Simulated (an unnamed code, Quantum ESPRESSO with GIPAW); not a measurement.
# CClF3: from the crystal structure to its NMR spectrum, part 2 of 2

What would the 13C NMR spectrum of CClF3 look like, and which site gives which line?

Quantum ESPRESSO with GIPAW; PBEsol.

So far. Step 3 (Magnetic response): In this run the largest span is that of Cl (site symmetry m), with principal values 290.1, 290.4 and 960.4 ppm. On Cl the most shielded direction lies along its short bond to C: a field along the bond can't mix the bonding orbital with those across it, so the paramagnetic term is smallest there.

## Step 4: Electric field gradients

35Cl has a quadrupole moment, which couples to the field gradient and broadens the lines. The gradient is a property of the ground-state density and needs no response; it is taken from a second code that counts the whole PAW charge. C_Q = eQV_zz/h, with Q = -0.08112 barn for 35Cl.

This step: DFT, PBEsol, plane-wave PAW, default files (PAW set soft_2), scalar-relativistic, field gradients (unnamed code), on the same atoms.

The gradients were asked for in a first single point on this cell, whose log ends:

```text
[... set-up, SCF cycles and energies left out ...]
--- PAW observables at the nuclei: V_zz in 10²¹ V/m², potentials from the cell's mean, atoms counted from 1 ---
  atom   1  Cl V_zz =   +38.556992   η = 0.0204   by run symmetry: allowed   C_q = -75.6285 MHz
  atom   2  Cl V_zz =   +38.556992   η = 0.0204   by run symmetry: allowed   C_q = -75.6285 MHz
  atom   3  F  V_zz =   +27.506948   η = 0.0065   by run symmetry: allowed
  atom   4  F  V_zz =   +27.506948   η = 0.0065   by run symmetry: allowed
  atom   5  F  V_zz =   +27.506948   η = 0.0065   by run symmetry: allowed
  atom   6  F  V_zz =   +27.506948   η = 0.0065   by run symmetry: allowed
  atom   7  F  V_zz =   +27.549039   η = 0.0070   by run symmetry: allowed
  atom   8  F  V_zz =   +27.549039   η = 0.0070   by run symmetry: allowed
  atom   9  C  V_zz =    -1.269430   η = 0.0040   by run symmetry: allowed
  atom  10  C  V_zz =    -1.269430   η = 0.0040   by run symmetry: allowed
[the lines on potentials at the nuclei are left out]
```

It took 2.3 s on 4 threads of Arm Neoverse V2, shared host; peak memory 0.44 GiB.

The same from gipaw.x, job efg, which warns that it leaves out the neighbours' augmentation charge. V_zz in 10²¹ V/m²:

```tsv
site	unnamed code	gipaw.x	η_Q, first	η_Q, second
Cl	38.557	38.488	0.02	0.01
F(1)	27.507	27.977	0.01	0.01
F(2)	27.549	28.307	0.01	0.01
C	-1.269	-2.613	0.00	0.05
```

Among gradients over 0.05 the ratio is farthest from one on C, by 106 %; the first column is used below.

The coupling of 35Cl on Cl (spin 3/2, C_Q -75.63 MHz) is strong: ν_Q = 3C_Q/[2I(2I−1)] reaches 96 % of the Zeeman splitting at 9.4 T. Second-order theory fails there; such lines are recorded static at high field, or by NQR.

## Step 5: From shieldings to shifts

A shielding is counted from the bare nucleus and a shift from a reference compound, with the opposite sign. A fitted line does better than one reference, as its slope takes up part of the functional's error.

Reference lines, from the same functional and files: 13C: δ = (162.2 − σ), zero at TMS, fitted to 6 measured values, from C, KHCO3, Li2CO3, MgCO3, Na2CO3 and SiC, with a scatter of 0.77 ppm r.m.s., on σ without the shape term; 35Cl: δ = (909.6 − σ) / 1.084, zero at aqueous Cl-, fitted to 5 measured values, from AlCl3, CuCl, KCl, LiCl and NaCl, with a scatter of 4.3 ppm r.m.s., with σ taken with the shape term of a sphere (7.0 ppm here). Kinds of site that fitted badly were split off after the misses were seen, so the scatter is that of the points kept.

Covalently bonded atoms count as neighbours within 1.18 times the sum of their radii. Otherwise a cation's neighbours lie within 1.2 times its shortest bond (1.3 for large cations, each anion's radius taken off where they differ), and an anion's are the cations that count it.

```tsv
site	atom no.	atoms in cell	surroundings	bonds (Å)	δ_iso (ppm)	C_Q (MHz)	η_Q
Cl	1	2	bound to C	1.743	358.9	-75.6	0.02
F(1)	3	4	bound to C	1.342	-	-	-
F(2)	7	2	bound to C	1.342	-	-	-
C	9	2	CF3Cl	1.34 to 1.74	141.2	-	-
```

The 2 F sites spread over 1.6 ppm in shielding, from F(1) (least shielded) to F(2).

Simulated spectrum, 13C MAS at 15 kHz, 11.7 T (125.3 MHz), lines broadened by 0.8 ppm; rigid lattice, with dipolar and J couplings left out: a single narrow line at 141.2 ppm.

## Step 6: A run with a fault

One more run, with a slip of the kind that is easily made.

File scf.in:

```
&control
  calculation = 'scf'
  prefix = 'x'
  outdir = './tmp/'
  pseudo_dir = './'
/
&system
  ibrav = 0
  nat = 10
  ntyp = 3
  ecutwfc = 55
  ecutrho = 330
  nbnd = 32
/
&electrons
  conv_thr = 1.0d-10
  mixing_beta = 0.7
  electron_maxstep = 5
/
ATOMIC_SPECIES
  Cl 35.450 Cl.pbesol-n-kjpaw_psl.1.0.0-gipaw.UPF
  F 18.998 F.pbesol-n-kjpaw_psl.1.0.0-gipaw.UPF
  C 12.011 C.pbesol-n-kjpaw_psl.1.0.0-gipaw.UPF
CELL_PARAMETERS angstrom
  3.58600805 -4.77626321 0.00000000
  3.58600805 4.77626321 0.00000000
  0.00000000 0.00000000 4.67918979
ATOMIC_POSITIONS crystal
  Cl 0.13393378 0.86606622 0.59625641
  Cl 0.86606622 0.13393378 0.09625641
  F 0.52654470 0.77641498 0.60579902
  F 0.47345530 0.22358502 0.10579902
  F 0.22358502 0.47345530 0.60579902
  F 0.77641498 0.52654470 0.10579902
  F 0.32541880 0.67458120 0.21629015
  F 0.67458120 0.32541880 0.71629015
  C 0.31036612 0.68963388 0.50135539
  C 0.68963388 0.31036612 0.00135539
K_POINTS automatic
  3 3 3 0 0 0
```

Launch:

```console
mpirun -np 4 pw.x -nk 4 -in scf.in > scf.out
```

What it wrote:

```text
[banner, memory and clock lines left out]
using ibrav=0 with symmetry is DISCOURAGED, use correct ibrav instead

     bravais-lattice index     =            0
     lattice parameter (alat)  =      11.2866  a.u.
     unit-cell volume          =    1081.6749 (a.u.)^3
     number of atoms/cell      =           10
     number of atomic types    =            3
     number of electrons       =        64.00
     number of Kohn-Sham states=           32
     kinetic-energy cutoff     =      55.0000  Ry
     charge density cutoff     =     330.0000  Ry
     scf convergence threshold =      1.0E-10
     mixing beta               =       0.7000
     number of iterations used =            8  plain     mixing
     Exchange-correlation= SLA-PW-PSX-PSC
                           (   1   4  10   8   0   0   0)
[...]
Cl                7.00    35.45000     Cl( 1.00)
     F                 7.00    18.99800     F ( 1.00)
     C                 4.00    12.01100     C ( 1.00)

      4 Sym. Ops. (no inversion) found ( 2 have fractional translation)
[...]
total energy              =    -544.42545546 Ry
     estimated scf accuracy    <       0.70981263 Ry

     iteration #  2     ecut=    55.00 Ry     beta= 0.70
     Davidson diagonalization with overlap
     ethr =  1.11E-03,  avg # of iterations =  5.0

     total energy              =    -544.62893261 Ry
     estimated scf accuracy    <       0.90613852 Ry

     iteration #  3     ecut=    55.00 Ry     beta= 0.70
     Davidson diagonalization with overlap
     ethr =  1.11E-03,  avg # of iterations =  3.0

     total energy              =    -544.77930014 Ry
     estimated scf accuracy    <       0.01190491 Ry

     iteration #  4     ecut=    55.00 Ry     beta= 0.70
     Davidson diagonalization with overlap
     ethr =  1.86E-05,  avg # of iterations =  5.0

     total energy              =    -544.78777886 Ry
     estimated scf accuracy    <       0.01085011 Ry

     iteration #  5     ecut=    55.00 Ry     beta= 0.70
     Davidson diagonalization with overlap
     ethr =  1.70E-05,  avg # of iterations =  2.0

     total energy              =    -544.78834575 Ry
     estimated scf accuracy    <       0.00130410 Ry

     End of self-consistent calculation

     convergence NOT achieved after   5 iterations: stopping

     XML data file, charge density
```

The SCF did not converge, so no response was computed. The fault: too few SCF iterations. 

## Step 7: What came out

| Item | Value |
| --- | --- |
| 13C shift | 141.2 ppm |
| 35Cl shift | 358.9 ppm |
| 35Cl size of C_Q | 75.63 MHz |
| 19F shielding without shape term | 154.1, 155.7 ppm |

What this shows: 13C has one site (CF3Cl), with isotropic shift 141.2 ppm. 35Cl has one site (bound to C), with isotropic shift 358.9 ppm and C_Q -75.63 MHz. No sound run at another cutoff or mesh is at hand, so convergence rests on the f-sum rule and on experience with these files. This build of gipaw.x prints that it is not audited and that its numbers are no references by themselves. It also reports spline_ps as false although the input sets it; why was not traced.

[Banner, clock, file and message-heading lines were taken out of the pw.x and gipaw.x logs.]

[Logs are printed without paths, hosts, clocks, repeated set-up lines and the standing remarks that a program may print on its own settings, such as how far it seeks lower states.]

[Hosts, paths, dates, database ids (printed as entryN), source tags and the programs' standing remarks are cut or masked in the printed files.]

[Where no reference line passes its bar on scatter, no shift is given, so a measured shift of this compound may stand uncompared.]

[This study's Quantum ESPRESSO runs used a patched development version (8.0dev).]
